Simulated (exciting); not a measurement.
# Core excitons at the F K edge of BiF3, part 2 of 2

Wanted: the near-edge spectrum and the bound core excitons at the F K edge of BiF3.

exciting sodium; X-ray absorption, core-level Bethe-Salpeter equation, exchange and statically screened direct term, Tamm-Dancoff, all-electron LAPW+lo LDA.

So far. Step 3 (A richer basis for the empty states): Against the first ground state the total energy moves by -21 meV an atom and the gap by -0.01 eV.

## Step 4: Screening, kernels and BSE for F atom 4

The absorber has 8 F at 2.50 Å and 6 Bi at 2.89 Å (cube and octahedron, as in bcc, site symmetry m-3m).

File input.xml:

```
<input>
  <title>BiF3</title>
  <structure speciespath="." autormt="false" epslat="1.0e-5">
    <crystal>
      <basevect>0.0000000000 5.4643320610 5.4643320610</basevect>
      <basevect>5.4643320610 0.0000000000 5.4643320610</basevect>
      <basevect>5.4643320610 5.4643320610 0.0000000000</basevect>
    </crystal>
    <species speciesfile="Bi.xml" rmt="2.295">
      <atom coord="0.0000000000 0.0000000000 0.0000000000"/>
    </species>
    <species speciesfile="F.xml" rmt="2.295">
      <atom coord="0.7500000000 0.7500000000 0.7500000000"/>
      <atom coord="0.2500000000 0.2500000000 0.2500000000"/>
      <atom coord="0.5000000000 0.5000000000 0.5000000000"/>
    </species>
  </structure>
  <groundstate do="skip" xctype="LDA_PW" ngridk="4 4 4" rgkmax="7" gmaxvr="14" nempty="8" swidth="0.001" maxscl="100" epsengy="1e-5"/>
  <xs xstype="BSE" ngridk="5 5 5" ngridq="5 5 5" vkloff="0.097 0.273 0.493" rgkmax="7" nempty="23" gqmax="3" lmaxapwwf="5" lmaxemat="2" broad="0.01654" tevout="true">
    <energywindow intv="23.463 25.080" points="439"/>
    <screening screentype="full" nempty="41"/>
    <BSE xas="true" xasspecies="2" xasatom="3" xasedge="K" bsetype="singlet" nstlxas="1 19"/>
    <qpointset>
      <qpoint>0 0 0</qpoint>
    </qpointset>
    <plan>
      <doonly task="xsgeneigvec"/>
      <doonly task="writepmatxs"/>
      <doonly task="scrgeneigvec"/>
      <doonly task="scrwritepmat"/>
      <doonly task="screen"/>
      <doonly task="scrcoulint"/>
      <doonly task="exccoulint"/>
    </plan>
  </xs>
</input>
```

File input.xml for the last start (plan only):

```
  <plan>
    <doonly task="bse"/>
  </plan>
```

Launch:

```
$ OMP_NUM_THREADS=1 mpirun -n 2 exciting
$ OMP_NUM_THREADS=2 exciting
```

Numbers of over 12 decimals in the logs are rounded to 6 here.

Log:

```text
| EXCITING SODIUM started for task xsgeneigvec ( 301)                          =
One-shot GS runs for BSE calculations
One-shot GS runs for k+qmt/2 grids
Info(xsgeneigvec): Generating eigenvectors for Q-point      1
Info(xsgeneigvec): Generation of eigenvectors finished
| EXCITING SODIUM started for task writepmatxs ( 320)                          =
Info(writepmatxs): Momentum matrix elements finished
| EXCITING SODIUM started for task scrgeneigvec ( 401)                         =
One-shot GS runs for BSE calculations
One-shot GS runs for k+qmt/2 grids
Info(xsgeneigvec): Generating eigenvectors for Q-point      1
Using screening GS parameters.
Info(xsgeneigvec): Generation of eigenvectors finished
| EXCITING SODIUM started for task scrwritepmat ( 420)                         =
Info(writepmatxs): Momentum matrix elements finished
Info(scrwritepmat): Momentum matrix elements for screening finished
| EXCITING SODIUM started for task screen ( 430)                               =
Info(screenlauncher): Calculating screening for unshifted q-grid.
Info(screenlauncher): Number of q points:      10
Info(screenlauncher): lowest (partially)  unoccupied state:     19
Info(screenlauncher): highest (partially) occupied state  :     18
Info(screenlauncher): number of occupied states considered:   18
Info(screenlauncher): number of unoccupied states considered:   42
Info(screenlauncher): Starting loop over q-points
Info(screenlauncher): Screening for unshifted q-grid finished
Info(screenlauncher): Screening finished
| EXCITING SODIUM started for task scrcoulint ( 440)                           =
Info(scrcoulintlauncher): Setting up screened Coulomb interaction matrix W.
Info(scrcoulintlauncher): Using momentum transfer vectors from list :   1 to  1
Info(scrcoulintlauncher): Calculating screened Coulomb interaction matrix W
Info(scrcoulintlauncher): Momentum transfer list index: iqmt=  1
Info(scrcoulintlauncher): Momentum transfer: vqmtl=   0.000   0.000   0.000
Info(scrcoulintlauncher): Calculating RR block of W
Info(scrcoulint): Inspecting occupations...
Info(setranges_modxs): Number of non-reduced k-points:      125
Info(setranges_modxs): Number of states considered:       42
Info(setranges_modxs): Number of (partially) occupied states:        2
Info(setranges_modxs): Highest (partially) occupied states:       18
Info(setranges_modxs): Number of (partially) unoccupied states:       24
Info(setranges_modxs): Lowest (partially) unoccupied states:       19
Info(scrcoulint): Selecting transitions...
Info(select_transitions): Inspecting transitions in the  band interval:
  lowest occupied state:   1
  highest occupied state:   2
  lowest unoccupied state:  19
  highest unoccupied state:  37
  Opening gap with a scissor of:      0.000/H      0.000/eV
Info(select_transitions): Number of participating transitions:    4750
Info(scrcoulint): Size of file SCCLI will be about     0.169449 GB
Info(scrcoulint): Using q-grid
Info(scrcoulint): Number of reduced q-points:     10
Info(scrcoulint): Number of non-reduced q-points:    125
Info(scrcoulint): Calculating W(G1,G2,qr) fourier coefficients
Info(scrcoulint): Calculating W matrix elements
Info(scrcoulintlauncher): Screened coulomb interaction finished for iqmt=   1
| EXCITING SODIUM started for task exccoulint ( 441)                           =
Info(exccoulintlauncher): Setting up exchange interaction matrix V.
Info(exccoulintlauncher): Using momentum transfer vectors from list :   1 to  1
Info(exccoulintlauncher):Calculating exchange interaction matrix V
Info(exccoulintlauncher): Momentum transfer list index: iqmt=  1
Info(exccoulintlauncher): Momentum transfer: vqmtl=   0.000   0.000   0.000
Info(exccoulintlauncher): Calculating RR block of V
Info(exccoulint): Inspecting occupations...
Info(setranges_modxs): Number of non-reduced k-points:      125
Info(setranges_modxs): Number of states considered:       42
Info(setranges_modxs): Number of (partially) occupied states:        2
Info(setranges_modxs): Highest (partially) occupied states:       18
Info(setranges_modxs): Number of (partially) unoccupied states:       24
Info(setranges_modxs): Lowest (partially) unoccupied states:       19
Info(exccoulint): Selecting transitions...
Info(select_transitions): Inspecting transitions in the  band interval:
  lowest occupied state:   1
  highest occupied state:   2
  lowest unoccupied state:  19
  highest unoccupied state:  37
  Opening gap with a scissor of:      0.000/H      0.000/eV
Info(select_transitions): Number of participating transitions:    4750
Info(exccoulint): Size of file EXCLI will be about     0.169449 GB
Info(exccoulint): Generating plane wave matrix elements for momentum transfer iqmt=   1
  Timing (in seconds)	   :     705.078
Info(exccoulint): Generating V matrix elements
Info(exccoulint): Zeroing Coulomb potential at G+qmt index:  1
Info(exccoulintlauncher): Exchange interaction finished for iqmt=   1
| EXCITING SODIUM started for task bse ( 445)                                  =
Info(bselauncher): Init time:    1.425533
Info(bselauncher): Setting up and diagonalizing BSE Hamiltonian.
Info(bselauncher): Using momentum transfer vectors from list :   1 to  1
Info(bselauncher): Distributing qmt-points over   1 processes.
Info(bselauncher): BSE type: singlet
Info(bselauncher): Momentum transfer list index: iqmt=  1
Info(bselauncher): Momentum transfer: vqmtl=   0.000   0.000   0.000
Info(bse): Inspecting occupations...
Info(setranges_modxs): Number of non-reduced k-points:      125
Info(setranges_modxs): Number of states considered:       42
Info(setranges_modxs): Number of (partially) occupied states:        2
Info(setranges_modxs): Highest (partially) occupied states:       18
Info(setranges_modxs): Number of (partially) unoccupied states:       24
Info(setranges_modxs): Lowest (partially) unoccupied states:       19
Info(select_transitions): Inspecting transitions in the  band interval:
  lowest occupied state:   1
  highest occupied state:   2
  lowest unoccupied state:  19
  highest unoccupied state:  37
  Opening gap with a scissor of:      0.000/H      0.000/eV
Info(select_transitions): Number of participating transitions:    4750
Info(bse): Selecting transitions...
Info(bse):bsegap (eV):   650.434761
Info(bse): Assembling BSE matrix
  RR/RA blocks of global BSE-Hamiltonian:
  Size of the Hamiltonian:    4750
  Number of k-points:     125
  Distributing matrix to   1 processes
  Local matrix shape   4750 x  4750
Info(bse): max local RAM needed for BSE matrices ~     0.336207 GB
Info(setup_bse_block): Setting up RR part of hamiltonian
Info(setup_bse_block): Singlet spin state
Info(bse): Diagonalizing RR Hamiltonian (TDA)
Info(bse): Invoking Lapack routine ZHEEVR
      4750 eigen solutions found in the interval:
         i1=       1 i2=    4750
Info(bse): Writing excition energies and oscillator strengths to text file.
Info(makespectrum_dist): Making spectrum using formula for coupling with time reversed AR basis.
Info(makespectrum_dist): Using formalism for vanishing momentum transfer.
Info(writederived): Writing quantities derived from the macroscopic dielectric function.
Info(bselauncher): Spectrum finished for iqmt=  1
Info(bselauncher): All done for BSE type singlet
```

Elapsed: 34 min, on 2 MPI ranks of Arm Neoverse V1, shared host.

Wall time by task: xsgeneigvec 9.3 s, writepmatxs 14 s, scrgeneigvec 6.8 s, scrwritepmat 4.6 s, screen 4.1 min, scrcoulint 16 min, exccoulint 12 min, bse 96 s.

The F K spectrum of F atom 4 (energy from the Kohn–Sham onset, core level to the lowest empty state found on the meshes used, 650.43 eV; the shifted mesh sets it, since it comes nearer the band minimum than the ground-state mesh; Im ε scaled to the maximum of the singlet run; cut below the end of the band set):

```
E (eV)  Im ε
  -4.0  0.02
  -3.5  0.03
  -3.0  0.04
  -2.5  0.05
  -2.0  0.08
  -1.5  0.15
  -1.0  0.33
  -0.5  0.83
   0.0  0.93
   0.5  0.65
   1.0  0.48
   1.5  0.26
   2.0  0.14
   2.5  0.08
   3.0  0.05
   3.5  0.04
   4.0  0.04
   4.5  0.03
   5.0  0.03
   5.5  0.03
   6.0  0.04
   6.5  0.04
   7.0  0.06
   7.5  0.08
   8.0  0.13
   8.5  0.27
   9.0  0.64
   9.5  0.81
  10.0  0.68
  10.5  0.65
  11.0  0.60
  11.5  0.49
  12.0  0.55
  12.5  0.44
  13.0  0.35
  13.5  0.35
  14.0  0.39
  14.5  0.43
  15.0  0.40
  15.5  0.36
  16.0  0.25
  16.5  0.18
  17.0  0.14
  17.5  0.12
```

Maxima (height): -0.2 eV (1.00), 9.4 eV (0.83), 12.1 eV (0.55) and 14.5 eV (0.43).

The Hamiltonian has 4750 rows. The lowest groups of eigenvalues and the brightest ones, on the scale above. Core spinors bring spin-forbidden partners, so dark means forbidden by spin or by symmetry, and the shifted mesh splits states that symmetry would keep together:

```
energy (eV)  states within 10 meV  relative strength
     -0.512                     2             0.0032
     -0.464                     2               0.64
     -0.429                     2               0.87
     -0.404                     1               dark
     -0.394                     1               1.00
     -0.375                     2               0.18
     -0.174                     2               0.35
     -0.162                     1               0.63
      9.119                     2               0.42
     12.075                     3               0.45
```

## Step 5: Screening, kernels and BSE for F atom 2

The absorber has 2 F at 2.50 Å, 3 Bi at 2.50 Å, 2 F at 2.50 Å, 1 Bi at 2.50 Å and 6 F at 2.89 Å (cube and octahedron, as in bcc, site symmetry -43m). The screening of the first site is kept.

input.xml, as its differences from that of step 4:

```diff
@@ -19,5 +19,5 @@
   <xs xstype="BSE" ngridk="5 5 5" ngridq="5 5 5" vkloff="0.097 0.273 0.493" rgkmax="7" nempty="23" gqmax="3" lmaxapwwf="5" lmaxemat="2" broad="0.01654" tevout="true">
-    <energywindow intv="23.463 25.080" points="439"/>
+    <energywindow intv="23.531 25.148" points="439"/>
     <screening screentype="full" nempty="41"/>
-    <BSE xas="true" xasspecies="2" xasatom="3" xasedge="K" bsetype="singlet" nstlxas="1 19"/>
+    <BSE xas="true" xasspecies="2" xasatom="1" xasedge="K" bsetype="singlet" nstlxas="1 19"/>
     <qpointset>
@@ -26,7 +26,3 @@
     <plan>
-      <doonly task="xsgeneigvec"/>
       <doonly task="writepmatxs"/>
-      <doonly task="scrgeneigvec"/>
-      <doonly task="scrwritepmat"/>
-      <doonly task="screen"/>
       <doonly task="scrcoulint"/>
```

Launch:

```
$ OMP_NUM_THREADS=1 mpirun -n 2 exciting
```

Log:

```text
| EXCITING SODIUM started for task writepmatxs ( 320)                          =
Info(writepmatxs): Momentum matrix elements finished
| EXCITING SODIUM started for task scrcoulint ( 440)                           =
Info(scrcoulintlauncher): Setting up screened Coulomb interaction matrix W.
Info(scrcoulintlauncher): Using momentum transfer vectors from list :   1 to  1
Info(scrcoulintlauncher): Calculating screened Coulomb interaction matrix W
Info(scrcoulintlauncher): Momentum transfer list index: iqmt=  1
Info(scrcoulintlauncher): Momentum transfer: vqmtl=   0.000   0.000   0.000
Info(scrcoulintlauncher): Calculating RR block of W
Info(scrcoulint): Inspecting occupations...
Info(setranges_modxs): Number of non-reduced k-points:      125
Info(setranges_modxs): Number of states considered:       42
Info(setranges_modxs): Number of (partially) occupied states:        2
Info(setranges_modxs): Highest (partially) occupied states:       18
Info(setranges_modxs): Number of (partially) unoccupied states:       24
Info(setranges_modxs): Lowest (partially) unoccupied states:       19
Info(scrcoulint): Selecting transitions...
Info(select_transitions): Inspecting transitions in the  band interval:
  lowest occupied state:   1
  highest occupied state:   2
  lowest unoccupied state:  19
  highest unoccupied state:  37
  Opening gap with a scissor of:      0.000/H      0.000/eV
Info(select_transitions): Number of participating transitions:    4750
Info(scrcoulint): Size of file SCCLI will be about     0.169449 GB
Info(scrcoulint): Using q-grid
Info(scrcoulint): Number of reduced q-points:     10
Info(scrcoulint): Number of non-reduced q-points:    125
Info(scrcoulint): Calculating W(G1,G2,qr) fourier coefficients
Info(scrcoulint): Calculating W matrix elements
Info(scrcoulintlauncher): Screened coulomb interaction finished for iqmt=   1
| EXCITING SODIUM started for task exccoulint ( 441)                           =
Info(exccoulintlauncher): Setting up exchange interaction matrix V.
Info(exccoulintlauncher): Using momentum transfer vectors from list :   1 to  1
Info(exccoulintlauncher):Calculating exchange interaction matrix V
Info(exccoulintlauncher): Momentum transfer list index: iqmt=  1
Info(exccoulintlauncher): Momentum transfer: vqmtl=   0.000   0.000   0.000
Info(exccoulintlauncher): Calculating RR block of V
Info(exccoulint): Inspecting occupations...
Info(setranges_modxs): Number of non-reduced k-points:      125
Info(setranges_modxs): Number of states considered:       42
Info(setranges_modxs): Number of (partially) occupied states:        2
Info(setranges_modxs): Highest (partially) occupied states:       18
Info(setranges_modxs): Number of (partially) unoccupied states:       24
Info(setranges_modxs): Lowest (partially) unoccupied states:       19
Info(exccoulint): Selecting transitions...
Info(select_transitions): Inspecting transitions in the  band interval:
  lowest occupied state:   1
  highest occupied state:   2
  lowest unoccupied state:  19
  highest unoccupied state:  37
  Opening gap with a scissor of:      0.000/H      0.000/eV
Info(select_transitions): Number of participating transitions:    4750
Info(exccoulint): Size of file EXCLI will be about     0.169449 GB
```

Run time: 21 min. Hardware: 2 MPI ranks.

The run was cut off at its time limit.

## Step 6: Another input

In this try the input is made faulty on purpose, to show what that does.

input.xml, as its differences from that of step 5:

```diff
@@ -18,6 +18,6 @@
   <groundstate do="skip" xctype="LDA_PW" ngridk="4 4 4" rgkmax="7" gmaxvr="14" nempty="8" swidth="0.001" maxscl="100" epsengy="1e-5"/>
-  <xs xstype="BSE" ngridk="5 5 5" ngridq="5 5 5" vkloff="0.097 0.273 0.493" rgkmax="7" nempty="23" gqmax="3" lmaxapwwf="5" lmaxemat="2" broad="0.01654" tevout="true">
-    <energywindow intv="23.531 25.148" points="439"/>
+  <xs xstype="BSE" ngridk="3 3 3" ngridq="3 3 3" vkloff="0 0 0" rgkmax="7" nempty="23" gqmax="3" lmaxapwwf="5" lmaxemat="2" broad="0.01654" tevout="true">
+    <energywindow intv="23.463 25.080" points="439"/>
     <screening screentype="full" nempty="41"/>
-    <BSE xas="true" xasspecies="2" xasatom="1" xasedge="K" bsetype="singlet" nstlxas="1 19"/>
+    <BSE xas="true" xasspecies="2" xasatom="3" xasedge="K" bsetype="singlet" nstlxas="1 19"/>
     <qpointset>
@@ -26,3 +26,7 @@
     <plan>
+      <doonly task="xsgeneigvec"/>
       <doonly task="writepmatxs"/>
+      <doonly task="scrgeneigvec"/>
+      <doonly task="scrwritepmat"/>
+      <doonly task="screen"/>
       <doonly task="scrcoulint"/>
```

File input.xml for the last start (plan only):

```
  <plan>
    <doonly task="bse"/>
  </plan>
```

Launch:

```
$ OMP_NUM_THREADS=1 mpirun -n 2 exciting
$ OMP_NUM_THREADS=2 exciting
```

Log:

```text
| EXCITING SODIUM started for task xsgeneigvec ( 301)                          =
One-shot GS runs for BSE calculations
One-shot GS runs for k+qmt/2 grids
Info(xsgeneigvec): Generating eigenvectors for Q-point      1
Info(xsgeneigvec): Generation of eigenvectors finished
| EXCITING SODIUM started for task writepmatxs ( 320)                          =
Info(writepmatxs): Momentum matrix elements finished
| EXCITING SODIUM started for task scrgeneigvec ( 401)                         =
One-shot GS runs for BSE calculations
One-shot GS runs for k+qmt/2 grids
[...]
Info(setup_bse_block): Setting up RR part of hamiltonian
Info(setup_bse_block): Singlet spin state
Info(bse): Diagonalizing RR Hamiltonian (TDA)
Info(bse): Invoking Lapack routine ZHEEVR
      1026 eigen solutions found in the interval:
         i1=       1 i2=    1026
Info(bse): Writing excition energies and oscillator strengths to text file.
Info(makespectrum_dist): Making spectrum using formula for coupling with time reversed AR basis.
Info(makespectrum_dist): Using formalism for vanishing momentum transfer.
Info(writederived): Writing quantities derived from the macroscopic dielectric function.
Info(bselauncher): Spectrum finished for iqmt=  1
Info(bselauncher): All done for BSE type singlet
```

Wall time 4.2 min (2 MPI ranks).

The input has a fault: a coarse mesh through the zone centre samples only symmetric points. In all it changes the k mesh from 5×5×5 to 3×3×3 and mesh offset from shifted to 0 0 0. The spectrum differs from the singlet run by 26 % r.m.s. The highest maximum lies at 0.4 eV (1.00), against -0.2 eV (1.00). The first bright state moves from -0.46 to -0.73 eV. A coarse mesh samples few band energies, and it inflates the long-range part of the attraction. Symmetric points repeat the same band energies.

```
E (eV)  first run  this run
  -4.0       0.02      0.02
  -3.0       0.04      0.04
  -2.0       0.08      0.09
  -1.0       0.33      0.43
   0.0       0.93      0.76
   1.0       0.48      0.44
   2.0       0.14      0.16
   3.0       0.05      0.06
   4.0       0.04      0.04
   5.0       0.03      0.03
   6.0       0.04      0.04
   7.0       0.06      0.06
   8.0       0.13      0.14
   9.0       0.64      0.67
  10.0       0.68      0.82
  11.0       0.60      0.46
  12.0       0.55      0.52
  13.0       0.35      0.46
  14.0       0.39      0.24
  15.0       0.40      0.70
  16.0       0.25      0.27
  17.0       0.14      0.11
```

## Step 7: What came out

```json
{
 "absorber and edge": "F K, atom 4",
 "surroundings": "8 F at 2.50 Å and 6 Bi at 2.89 Å (cube and octahedron, as in bcc, site symmetry m-3m)",
 "first bright state": "-0.46 eV from the Kohn–Sham onset, on this mesh",
 "highest maximum": "-0.2 eV",
 "cost of the BSE run": "34 min on 2 MPI ranks of Arm Neoverse V1, shared host; the last task ran on as many threads"
}
```

**Reading.** With 125 k points the binding energies are rough. The kernel cutoff is low for a compact core orbital, so the effect of exchange is a lower bound. The zero comes from the shifted mesh, which comes near the band minimum without meeting it. The Kohn–Sham onset, 650 eV, is no photon energy: the scale needs a rigid shift. No quasiparticle correction widens the gap or stretches the bands. Vibrations and energy-dependent lifetimes are left out. The structure is a published determination, not relaxed.

[Banner, clock and machine lines of the logs are left out without a mark of their own.]

[Logs are printed without paths, hosts, clocks, repeated set-up lines and the standing remarks that a program may print on its own settings, such as how far it seeks lower states.]

[Hosts, paths, dates, database ids (printed as entryN), source tags and the programs' standing remarks are cut or masked in the printed files.]
